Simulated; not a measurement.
# Magnetic state of Li2CoCl4 from several starts, part 3 of 3

Aim: find out whether Li2CoCl4 carries moments, and which collinear order costs least.

Plane-wave spin-polarised DFT; first run at PBEsol with U = 3.5 eV on Co d; each input names its own settings.

So far. Step 8 (Run 7 (antiferro q=(0,1/2,0) +−)): The run ends antiferromagnetic, with moments up to 2.54 μB, 0.292 meV an atom below the first run in free energy. Step 9 (Order 8, typed as antiferro q=(0,0,1/2) +−): The run ends antiferromagnetic, with moments up to 2.54 μB, 0.122 meV an atom below the first run in free energy.

## 10. Order 9, typed as ferro +

Level of this step: PBEsol with U = 3.5 eV on Co d; plane-wave spin-polarised DFT, collinear, default PAW files, self-consistent single point.

The same order again, its shells started from the orbital state of the lowest run.

Contents of input.yaml:

```yaml
crystal:
  lattice:
    - [3.61922174, -4.91556789, 0.0]
    - [3.61922174, 4.91556789, 0.0]
    - [0.0, 0.0, 3.58948008]
  atoms:
    - { symbol: Li, position: [0.5, 0.0, 0.5] }
    - { symbol: Li, position: [0.0, 0.5, 0.5] }
    - { symbol: Co, position: [0.0, 0.0, 0.0], spin: 3.0 }
    - { symbol: Cl, position: [0.77130017, 0.77130017, 0.5] }
    - { symbol: Cl, position: [0.7664696, 0.2335304, 0.0] }
    - { symbol: Cl, position: [0.22869983, 0.22869983, 0.5] }
    - { symbol: Cl, position: [0.2335304, 0.7664696, 0.0] }
magnetization:
  spin_polarized: true
kpoints:
  mp_grid: { grid: [6, 6, 8] }
hamiltonian:
  xc: pbesol
  hubbard:
    occupation_matrices:
      a2_more:
        matrix:
          - [0.9963, 0.0, 0.0, -0.001, -0.0006]
          - [0.0, 0.9966, -0.0001, 0.0, 0.0]
          - [0.0, -0.0001, 0.9959, 0.0, 0.0]
          - [-0.001, 0.0, 0.0, 0.9949, 0.0003]
          - [-0.0006, 0.0, 0.0, 0.0003, 0.9976]
      a2_less:
        matrix:
          - [0.5024, 0.0, 0.0, -0.2965, 0.2856]
          - [0.0, 0.1832, 0.1454, 0.0, 0.0]
          - [0.0, 0.1454, 0.9641, 0.0, 0.0]
          - [-0.2965, 0.0, 0.0, 0.4992, -0.2526]
          - [0.2856, 0.0, 0.0, -0.2526, 0.2372]
    sites:
      - { site: 2, l: d, u_eff: 3.5, starting_ns: [{ spin: up, occupation_matrix: a2_more }, { spin: down, occupation_matrix: a2_less }] }
scf:
  occupations: { method: fermi_dirac, width: 0.1 }
  lower_state_search: "off"
checkpoint:
  write: ground.run
  compress: false
  write_wavefunctions: false
  write_every: 100000
```

Started as:

```console
dft run input.yaml --threads 8 --pin off --max-ram 15360MiB --backend cpu --events-out ev --progress --plain --runs-dir out
```

Numbers of over 12 decimals in the logs are rounded to 6 here.

The program printed:

```text
[...]
Crystal: 7 atoms, lattice volume = 127.718 Å³
Basis set: ecut = 420 eV, 2451 PW (Γ)
Bands: 34, of which v1, the nominal top of the filled ones, is band 26 counted from 1 (25 counted from 0)
Symmetry: 4 space group operations
k-points: 100 of 288
[...]
Starting moments: Σ|m| = 3 μB on 1 of 7 sites
[...]
Free energy (F): -9750.237640 eV
[...]
Internal energy: -9750.237632 eV  (E = F + TS)
E sigma→0 (E₀):  -9750.237636 eV
Entropy (-TS):   -0.000008 eV (-0.001 meV/atom)
Fermi energy:    4.877651 eV
[...]
--- Specified on-site occupations, and those of the state reported ---
  electrons in the specified blocks: 7.3674 specified, 7.3662 found
[...]
Occupation matrices written to <dir>
[key lines of the parts left out:]
SCF converged after 16 iterations
Magnetization: 3.0000 μB (27.0000 up, 24.0000 down)
```

It took 12 s on 8 threads of Arm Neoverse V2, shared host; peak memory 1.1 GiB.

The run ends ferromagnetic, with moments up to 2.54 μB.

It ends on the same state as the earlier run of this order.

## 11. Run 10 (antiferro q=(0,1/2,1/2) +−)

The same order again, its shells started from the orbital state of the lowest run.

Contents of input.yaml:

```yaml
crystal:
  lattice:
    - [3.61922174, -4.91556789, 0.0]
    - [7.23844348, 9.83113578, 0.0]
    - [3.61922174, 4.91556789, 3.58948008]
  atoms:
    - { symbol: Li, position: [0.5, 0.75, 0.5] }
    - { symbol: Li, position: [0.5, 0.25, 0.5] }
    - { symbol: Li, position: [0.0, 0.0, 0.5] }
    - { symbol: Li, position: [0.0, 0.5, 0.5] }
    - { symbol: Co, position: [0.0, 0.0, 0.0], spin: 3.0 }
    - { symbol: Co, position: [0.0, 0.5, 0.0], spin: -3.0 }
    - { symbol: Cl, position: [0.77130017, 0.135650085, 0.5] }
    - { symbol: Cl, position: [0.77130017, 0.635650085, 0.5] }
    - { symbol: Cl, position: [0.7664696, 0.1167652, 0.0] }
    - { symbol: Cl, position: [0.7664696, 0.6167652, 0.0] }
    - { symbol: Cl, position: [0.22869983, 0.864349915, 0.5] }
    - { symbol: Cl, position: [0.22869983, 0.364349915, 0.5] }
    - { symbol: Cl, position: [0.2335304, 0.3832348, 0.0] }
    - { symbol: Cl, position: [0.2335304, 0.8832348, 0.0] }
magnetization:
  spin_polarized: true
kpoints:
  mp_grid: { grid: [5, 5, 10] }
hamiltonian:
  xc: pbesol
  hubbard:
    occupation_matrices:
      a2_more:
        matrix:
          - [0.9963, 0.0, 0.0, -0.001, -0.0006]
          - [0.0, 0.9966, -0.0001, 0.0, 0.0]
          - [0.0, -0.0001, 0.9959, 0.0, 0.0]
          - [-0.001, 0.0, 0.0, 0.9949, 0.0003]
          - [-0.0006, 0.0, 0.0, 0.0003, 0.9976]
      a2_less:
        matrix:
          - [0.5024, 0.0, 0.0, -0.2965, 0.2856]
          - [0.0, 0.1832, 0.1454, 0.0, 0.0]
          - [0.0, 0.1454, 0.9641, 0.0, 0.0]
          - [-0.2965, 0.0, 0.0, 0.4992, -0.2526]
          - [0.2856, 0.0, 0.0, -0.2526, 0.2372]
    sites:
      - { site: 4, l: d, u_eff: 3.5, starting_ns: [{ spin: up, occupation_matrix: a2_more }, { spin: down, occupation_matrix: a2_less }] }
      - { site: 5, l: d, u_eff: 3.5, starting_ns: [{ spin: up, occupation_matrix: a2_less }, { spin: down, occupation_matrix: a2_more }] }
scf:
  occupations: { method: fermi_dirac, width: 0.1 }
  lower_state_search: "off"
checkpoint:
  write: ground.run
  compress: false
  write_wavefunctions: false
  write_every: 100000
```

The program printed:

```text
[...]
Crystal: 14 atoms, lattice volume = 255.435 Å³
Basis set: ecut = 420 eV, 4975 PW (Γ)
Bands: 68, of which v1, the nominal top of the filled ones, is band 51 counted from 1 (50 counted from 0)
Symmetry: 4 space group operations
[...]
k-points: 78 of 250
[...]
Starting moments: Σ|m| = 6 μB on 2 of 14 sites
[...]
Free energy (F): -19500.474258 eV
[...]
Internal energy: -19500.474242 eV  (E = F + TS)
E sigma→0 (E₀):  -19500.474250 eV
Entropy (-TS):   -0.000015 eV (-0.001 meV/atom)
Fermi energy:    4.885189 eV
[...]
--- Specified on-site occupations, and those of the state reported ---
  electrons in the specified blocks: 14.7348 specified, 14.7320 found
[...]
Occupation matrices written to <dir>
[key lines of the parts left out:]
SCF converged after 21 iterations
Magnetization: 0.0000 μB (51.0000 up, 51.0000 down)
```

Run time: 27 s. Hardware: 8 threads; peak memory 2.6 GiB.

The run ends antiferromagnetic, with moments up to 2.54 μB, 0.0732 meV an atom above the first run in free energy.

It ends on the same state as the earlier run of this order.

## 12. The states side by side

Lowest of the starts tried; no proof of the ground state. Ranking, by row:

| typed order | final state | order kept | energy over the lowest (meV an atom) | energy (meV a magnetic atom) | largest moment (μB) | net moment (μB a cell) | atoms |
| --- | --- | --- | --- | --- | --- | --- | --- |
| antiferro q=(1/2,1/2,0) +- | antiferromagnetic | yes | 0 | 0 | 2.541 | 0 | 14 |
| antiferro q=(0,1/2,0) +- | antiferromagnetic | yes | 0.173 | 1.21 | 2.542 | 0 | 14 |
| antiferro q=(0,0,1/2) +- | antiferromagnetic | yes | 0.343 | 2.404 | 2.54 | 0 | 14 |
| ferro + | ferromagnetic | yes | 0.465 | 3.255 | 2.543 | 3 | 7 |
| antiferro q=(0,1/2,1/2) +- | antiferromagnetic | yes | 0.538 | 3.768 | 2.541 | 0 | 14 |
| antiferro q=(1/2,1/2,1/2) +- | antiferromagnetic | yes | 0.79 | 5.528 | 2.542 | 0 | 14 |

## 13. Do the couplings give these energies?

Couplings from a run on the lowest state (constrained moments), the nearest shells, then any above a tenth of the largest J:

| pair | distance (Å) | mean J (meV) | range within the shell (meV) |
| --- | --- | --- | --- |
| Co–Co | 3.59 | 0.681 | 0 |
| Co–Co | 6.10 | -0.0132 | 0.023 |
| Co–Co | 7.08 | -0.195 | 0.0099 |
| Co–Co | 7.18 | -0.254 | 0 |
| Co–Co | 7.24 | -0.0580 | 0 |
| Co–Co | 8.08 | -0.00856 | 0 |
| Co–Co | 9.42 | -6.8e-4 | 0 |
| Co–Co | 9.83 | 7.0e-5 | 0 |

With E = −Σ J e·e over ordered pairs, summed pair by pair out to 10.77 Å, the orders cost (meV a magnetic atom):

| typed order | self-consistent | from the couplings |
| --- | --- | --- |
| antiferro q=(1/2,1/2,0) +- | 0.0 | 0.0 |
| antiferro q=(0,1/2,0) +- | 1.2 | 1.2 |
| antiferro q=(0,0,1/2) +- | 2.4 | 2.7 |
| ferro + | 3.3 | 3.2 |
| antiferro q=(0,1/2,1/2) +- | 3.8 | 4.1 |
| antiferro q=(1/2,1/2,1/2) +- | 5.5 | 5.8 |

## 14. Outcome

* lowest state found: antiferromagnetic (typed antiferro q=(1/2,1/2,0) +−)
* largest site moment in that state: 2.54 μB
* net moment a cell in that state: 0 μB
* next state: antiferromagnetic, 1.21 meV a magnetic atom higher

Of the runs that finished, the antiferromagnetic state from the start «antiferro q=(1/2,1/2,0) +−» lies lowest, with moments up to 2.54 μB, 1.2 meV a magnetic atom below the next, another antiferromagnetic state. The two lowest states lie so close that the mesh, the functional or spin–orbit coupling could swap them. The moments on Co change by no more than 1 % between the orders, so they keep their size. The couplings rank the orders as the self-consistent runs do; the largest miss is 0.343 meV, on an order at 2.40 meV.

**Limits.** The k meshes of the cells are not all equivalent, which blurs small differences. Only 6 distinct collinear end states were compared; further patterns, canted and longer-period orders are not in the ranking. The cell is a computed entry of a database, at its computed volume; whether it is the phase that this substance takes at low temperature was not checked, so the results belong to this structure alone. The program's own search for lower states was off in the run that this rests on.

[Logs and program files are shortened in this print: banners, set-up blocks, solver, clock and traceback lines can be left out without a mark of their own.]

[Logs are printed without paths, hosts, clocks, repeated set-up lines and the standing remarks that a program may print on its own settings, such as how far it seeks lower states.]

[Hosts, paths, dates, database ids (printed as entryN), source tags and the programs' standing remarks are cut or masked in the printed files.]

[Where a cell is said to come from a database of computed structures, the database is the Materials Project.]
